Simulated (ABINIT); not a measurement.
# LuPd3 (Pm-3m): zone-centre phonons, part 2 of 3

Aim: the zone-centre modes of LuPd3 (Pm-3m).

ABINIT 10.8.3; DFT PBEsol, scalar-relativistic, plane waves, PseudoDojo norm-conserving pseudopotentials.

So far. Step 3 (Relaxation): The volume changes by -1.0 % in this run and stands -1.0 % from the first cell. Step 4 (Self-consistent run for the response): The cell stands at -0.37 GPa: the relaxation ran with a smoothed and higher cutoff, and the difference is a stress of the finite basis. The relaxed cell has a = 4.015 Å (conventional setting).

In doubt: a PseudoDojo file used here is known to give poor structures and forces, which bears on pressures, cells, forces and phonons.

## Step 5: Linear response at Γ

At q = 0 one unit cell holds all displacements. The response is solved for single atoms along the cell's directions, and symmetry skips those that follow from others. The crystal is treated as a metal, which screens a static field, so no field response is asked.

File dfpt_gamma.abi:

```

# common to the responses
getwfk_filepath "gso_WFK"
kptopt 2
nqpt 1
qpt 0.0 0.0 0.0
asr 0
chneut 0

# displacements
rfphon 1
rfatpol 1 4
rfdir 1 1 1
tolvrs 1.0d-10
prtwf 0

# basis, mesh and filling
ecut 46.0
ngkpt 8 8 8
nshiftk 1
shiftk 0.0 0.0 0.0
istwfk *1
occopt 7
tsmear 0.01
nband 52
nstep 100
diemac 1000000.0
prtebands 0
prtgsr 0
useylm 1

# cell and atoms
acell 3*1.0 Angstrom
rprim 
    4.015308238 0.0 0.0
    0.0 4.015308238 0.0
    0.0 0.0 4.015308238
ntypat 2
znucl 71 46
natom 4
typat 1 2 2 2
xred 
    0.0 0.0 0.0
    0.0 0.5 0.5
    0.5 0.0 0.5
    0.5 0.5 0.0
pp_dirpath "./pseudo"
pseudos "Lu.upf, Pd.upf"
```

Started as:

```sh
$ OMP_NUM_THREADS=1 mpirun -n 16 abinit dfpt_gamma.abi > dfpt_gamma.log
```

Numbers of over 12 decimals in the logs are rounded to 6 here.

dfpt_gamma.abo, the main output file:

```text
[banners, grids, parts of the stress and lines that vanish by symmetry left out]
- input  file    -> dfpt_gamma.abi
- output file    -> dfpt_gamma.abo
- root for input  files -> dfpt_gammai
- root for output files -> dfpt_gammao

 Symmetries : space group Pm -3 m (#221); Bravais cP (primitive cubic)
================================================================================
 Values of the parameters that define the memory need of the present run (RF).
     intxc =       0      iscf =       7    lmnmax =      32     lnmax =       8
     mgfft =      48  mpssoang =       4    mqgrid =    3001     natom =       4
  nloc_mem =       1    nspden =       1   nspinor =       1    nsppol =       1
      nsym =      48    n1xccc =    2501    ntypat =       2    occopt =       7
   xclevel =       2
-    mband =          52        mffmem =           1         mkmem =          17
-   mkqmem =          17        mk1mem =          17           mpw =        6619
      nfft =      110592          nkpt =         260
- my_mband =          52
================================================================================
================================================================================

--------------------------------------------------------------------------------
------------- Echo of variables that govern the present computation ------------
--------------------------------------------------------------------------------
-
- outvars: echo of selected default values
-   iomode0 =  0 , fftalg0 =312 , wfoptalg0 =  0
-
- outvars: echo of global parameters not present in the input file
-  max_nthreads =    1
-
 -outvars: echo values of preprocessed input variables
 [... echo left out ...]
================================================================================

 chkinp: Checking input parameters for consistency.

[...]
== DATASET  1 ==================================================================
-   mpi_nproc: 16, omp_nthreads: 1 (-1 if OMP is not activated)

--- !DatasetInfo
iteration_state: {dtset: 1, }
dimensions: {natom: 4, nkpt: 260, mband: 52, nsppol: 1, nspinor: 1, nspden: 1, mpw: 6619, }
cutoff_energies: {ecut:  46.0, pawecutdg:  -1.0, }
electrons: {nelect:   7.90000000E+01, charge:   0.00000000E+00, occopt:   7.00000000E+00, tsmear:   1.00000000E-02, }
meta: {optdriver: 1, rfphon: 1, }
...

 mkfilename: getwfk from: gso_WFK

 Real(R)+Recip(G) space primitive vectors, cartesian coordinates (Bohr,Bohr^-1):
 R(1)=  7.5878329  0.0000000  0.0000000  G(1)=  0.1317899  0.0000000  0.0000000
 R(2)=  0.0000000  7.5878329  0.0000000  G(2)=  0.0000000  0.1317899  0.0000000
 R(3)=  0.0000000  0.0000000  7.5878329  G(3)=  0.0000000  0.0000000  0.1317899
 Unit cell volume ucvol=  4.3687106E+02 bohr^3
 Angles (23,13,12)=  9.00000000E+01  9.00000000E+01  9.00000000E+01 degrees
 setup1 : take into account q-point for computing boxcut.

 getcut: wavevector=  0.0000  0.0000  0.0000  ngfft=  48  48  48
         ecut(hartree)=     46.000   => boxcut(ratio)=   2.07195

--- Pseudopotential description ------------------------------------------------
- pspini: atom type   1  psp file is ./pseudo/Lu.upf

- pspini: atom type   2  psp file is ./pseudo/Pd.upf

   9.30031812E+03                                ecore*ucvol(ha*bohr**3)
--------------------------------------------------------------------------------

 ==>  initialize data related to q vector <==

 The list of irreducible perturbations for this q vector is:
    1)    idir= 1    ipert=   1
    2)    idir= 1    ipert=   2
    3)    idir= 2    ipert=   2

[...]
The perturbation idir=   2  ipert=   1 is
 symmetric of a previously calculated perturbation.
 So, its SCF calculation is not needed.

 The perturbation idir=   3  ipert=   1 is
 symmetric of a previously calculated perturbation.
 So, its SCF calculation is not needed.

 The perturbation idir=   3  ipert=   2 is
 symmetric of a previously calculated perturbation.
 So, its SCF calculation is not needed.

 The perturbation idir=   1  ipert=   3 is
 symmetric of a previously calculated perturbation.
 So, its SCF calculation is not needed.

[...]
The perturbation idir=   2  ipert=   4 is
 symmetric of a previously calculated perturbation.
 So, its SCF calculation is not needed.

 The perturbation idir=   3  ipert=   4 is
 symmetric of a previously calculated perturbation.
 So, its SCF calculation is not needed.

--------------------------------------------------------------------------------
 Perturbation wavevector (in red.coord.)   0.000000  0.000000  0.000000
 Perturbation : displacement of atom   1   along direction   1
 Found     8 symmetries that leave the perturbation invariant.

[...]
dfpt_looppert : total number of electrons, from k and k+q
  fully or partially occupied states are    7.900000E+01 and    7.900000E+01.
 Initialisation of the first-order wave-functions :
  ireadwf=   0

--- !BeginCycle
iteration_state: {dtset: 1, }
solver: {iscf: 7, nstep: 100, nline: 4, wfoptalg: 0, }
tolerances: {tolvrs: 1.00E-10, }
...

     iter   2DEtotal(Ha)        deltaE(Ha) residm    vres2
-ETOT  1   115.75858267418     -9.420E+04 1.716E+02 4.014E+04
 ETOT  2   190.34379922070      7.459E+01 4.363E+00 3.143E+05
 ETOT  3   13.793126610034     -1.766E+02 9.063E-02 1.379E+04
 ETOT  4   4.773397     -9.020E+00 4.391E-02 5.675E+02
 ETOT  5   4.515146     -2.583E-01 9.802E-04 1.715E+02
[...]
At SCF step   14       vres2   =  2.58E-11 < tolvrs=  1.00E-10 =>converged.
[...]
Mean square residual over all n,k,spin=   54.944E-14; max=  99.393E-11

 Thirteen components of 2nd-order total energy (hartree) are
 1,2,3: 0th-order hamiltonian combined with 1st-order wavefunctions
     kin0=   1.43697831E+05 eigvalue=  -3.33736098E+03  local=  -6.73779595E+04
 4,5,6: 1st-order hamiltonian combined with 1st and 0th-order wfs
 loc psp =  -2.43472841E+04  Hartree=   8.96473055E+03     xc=  -1.41333997E+03
 note that "loc psp" includes a xc core correction that could be resolved
 7,8,9: eventually, occupation + non-local contributions
    edocc=   4.36500439E+02     enl0=   1.33459015E+04   enl1=  -1.64285322E+05
 1-9 gives the relaxation energy (to be shifted if some occ is /=2.0)
   erelax=  -9.43163031E+04
 10,11,12 Non-relaxation  contributions : frozen-wavefunctions and Ewald
 fr.local=   1.15506356E+04 fr.nonlo=   8.21397980E+04  Ewald=   7.45254523E+02
 13,14 Frozen wf xc core corrections (1) and (2)
 frxc 1  =  -9.38977712E+02  frxc 2 =   8.23987138E+02
 Resulting in :
 2DEtotal=    0.4394525860E+01 Ha. Also 2DEtotal=    0.119581140543E+03 eV
    (2DErelax=   -9.4316303098E+04 Ha. 2DEnonrelax=    9.4320697623E+04 Ha)
    (  non-var. 2DEtotal :    4.3945296753E+00 Ha)

[...]
Perturbation wavevector (in red.coord.)   0.000000  0.000000  0.000000
 Perturbation : displacement of atom   2   along direction   1
 Found     8 symmetries that leave the perturbation invariant.

[...]
dfpt_looppert : total number of electrons, from k and k+q
  fully or partially occupied states are    7.900000E+01 and    7.900000E+01.
 Initialisation of the first-order wave-functions :
  ireadwf=   0

--- !BeginCycle
iteration_state: {dtset: 1, }
solver: {iscf: 7, nstep: 100, nline: 4, wfoptalg: 0, }
tolerances: {tolvrs: 1.00E-10, }
...

     iter   2DEtotal(Ha)        deltaE(Ha) residm    vres2
-ETOT  1   10.747590179493     -1.001E+04 1.154E+01 8.519E+03
[...]
At SCF step   13       vres2   =  1.82E-12 < tolvrs=  1.00E-10 =>converged.
[...]
Mean square residual over all n,k,spin=   48.271E-13; max=  15.834E-09

 Thirteen components of 2nd-order total energy (hartree) are
 1,2,3: 0th-order hamiltonian combined with 1st-order wavefunctions
     kin0=   1.08373983E+04 eigvalue=   5.15819591E+01  local=  -6.07724035E+03
 4,5,6: 1st-order hamiltonian combined with 1st and 0th-order wfs
 loc psp =  -1.18324302E+04  Hartree=   3.48810103E+03     xc=  -5.07053009E+02
 note that "loc psp" includes a xc core correction that could be resolved
 7,8,9: eventually, occupation + non-local contributions
    edocc=   3.24131041E+02     enl0=   1.90444097E+03   enl1=  -8.21028966E+03
 1-9 gives the relaxation energy (to be shifted if some occ is /=2.0)
   erelax=  -1.00213599E+04
 10,11,12 Non-relaxation  contributions : frozen-wavefunctions and Ewald
 fr.local=   5.56537528E+03 fr.nonlo=   4.11309841E+03  Ewald=   4.62208057E+02
 13,14 Frozen wf xc core corrections (1) and (2)
 frxc 1  =  -9.30227232E+02  frxc 2 =   8.15010852E+02
 Resulting in :
 2DEtotal=    0.4105424558E+01 Ha. Also 2DEtotal=    0.111714293364E+03 eV
    (2DErelax=   -1.0021359937E+04 Ha. 2DEnonrelax=    1.0025465361E+04 Ha)
    (  non-var. 2DEtotal :    4.1054247799E+00 Ha)

[...]
Perturbation wavevector (in red.coord.)   0.000000  0.000000  0.000000
 Perturbation : displacement of atom   2   along direction   2
 Found     4 symmetries that leave the perturbation invariant.

--------------------------------------------------------------------------------

--------------------------------------------------------------------------------

 dfpt_looppert : total number of electrons, from k and k+q
  fully or partially occupied states are    7.900000E+01 and    7.900000E+01.
 Initialisation of the first-order wave-functions :
  ireadwf=   0

--- !BeginCycle
iteration_state: {dtset: 1, }
solver: {iscf: 7, nstep: 100, nline: 4, wfoptalg: 0, }
tolerances: {tolvrs: 1.00E-10, }
...

     iter   2DEtotal(Ha)        deltaE(Ha) residm    vres2
-ETOT  1   10.599844466309     -9.941E+03 1.163E+01 5.843E+03
[...]
ETOT 14   4.542693     -1.055E-10 2.035E-09 1.060E-10
 ETOT 15   4.542693      3.038E-10 5.603E-10 1.119E-12

 At SCF step   15       vres2   =  1.12E-12 < tolvrs=  1.00E-10 =>converged.
[...]
Mean square residual over all n,k,spin=   12.360E-14; max=  56.026E-11

 Thirteen components of 2nd-order total energy (hartree) are
 1,2,3: 0th-order hamiltonian combined with 1st-order wavefunctions
     kin0=   1.07502955E+04 eigvalue=   5.74854513E+01  local=  -6.02212399E+03
 4,5,6: 1st-order hamiltonian combined with 1st and 0th-order wfs
 loc psp =  -1.18230902E+04  Hartree=   3.48763389E+03     xc=  -5.00613778E+02
 note that "loc psp" includes a xc core correction that could be resolved
 7,8,9: eventually, occupation + non-local contributions
    edocc=   3.01521089E+02     enl0=   1.87302223E+03   enl1=  -8.07135051E+03
 1-9 gives the relaxation energy (to be shifted if some occ is /=2.0)
   erelax=  -9.94722035E+03
 10,11,12 Non-relaxation  contributions : frozen-wavefunctions and Ewald
 fr.local=   5.35465505E+03 fr.nonlo=   4.03035339E+03  Ewald=   6.78106490E+02
 13,14 Frozen wf xc core corrections (1) and (2)
 frxc 1  =  -9.31611214E+02  frxc 2 =   8.20259325E+02
 Resulting in :
 2DEtotal=    0.4542692831E+01 Ha. Also 2DEtotal=    0.123612969227E+03 eV
    (2DErelax=   -9.9472203454E+03 Ha. 2DEnonrelax=    9.9517630382E+03 Ha)
    (  non-var. 2DEtotal :    4.5426928441E+00 Ha)

[...]
---- first-order wavefunction calculations are completed ----

 ==> Compute Derivative Database <==

 [... matrices left out ...]
  Phonon wavevector (reduced coordinates) :  0.00000  0.00000  0.00000
 Phonon energies in Hartree :
  -8.269209E-06 -8.269209E-06 -8.269208E-06  5.371679E-04  5.371679E-04
   5.371679E-04  6.510851E-04  6.510851E-04  6.510851E-04  8.413825E-04
   8.413825E-04  8.413825E-04
 Phonon frequencies in cm-1    :
- -1.814882E+00 -1.814882E+00 -1.814881E+00  1.178947E+02  1.178947E+02
-  1.178947E+02  1.428967E+02  1.428967E+02  1.428967E+02  1.846621E+02
-  1.846621E+02  1.846621E+02

== END DATASET(S) ==============================================================
================================================================================

 -outvars: echo values of variables after computation
            acell      1.8897261259E+00  1.8897261259E+00  1.8897261259E+00 Bohr
           etotal      4.5426928312E+00
            fcart      0.0000000000E+00  0.0000000000E+00  0.0000000000E+00
           strten      0.0000000000E+00  0.0000000000E+00  0.0000000000E+00
================================================================================
```

The job ended after 6.2 min (16 MPI ranks of Arm Neoverse V1, shared host; 1.6 h of CPU time).

Numbers from this step:

```
largest acoustic frequency at the zone centre before the sum rule : -1.81 cm⁻¹
highest optical zone-centre mode (no LO-TO term)                  : 184.7 cm⁻¹
lowest optical zone-centre mode                                   : 117.9 cm⁻¹
```

The acoustic modes at Γ come out as far as 1.8 cm⁻¹ from zero, where they should vanish, a small numerical error.

(Part 2 of 3 ends here.)

[Host names and launcher messages were left out of these logs when they were recorded.]

[Logs are printed without paths, hosts, clocks, repeated set-up lines and the standing remarks that a program may print on its own settings, such as how far it seeks lower states.]

[Hosts, paths, dates, database ids (printed as entryN), source tags and the programs' standing remarks are cut or masked in the printed files.]
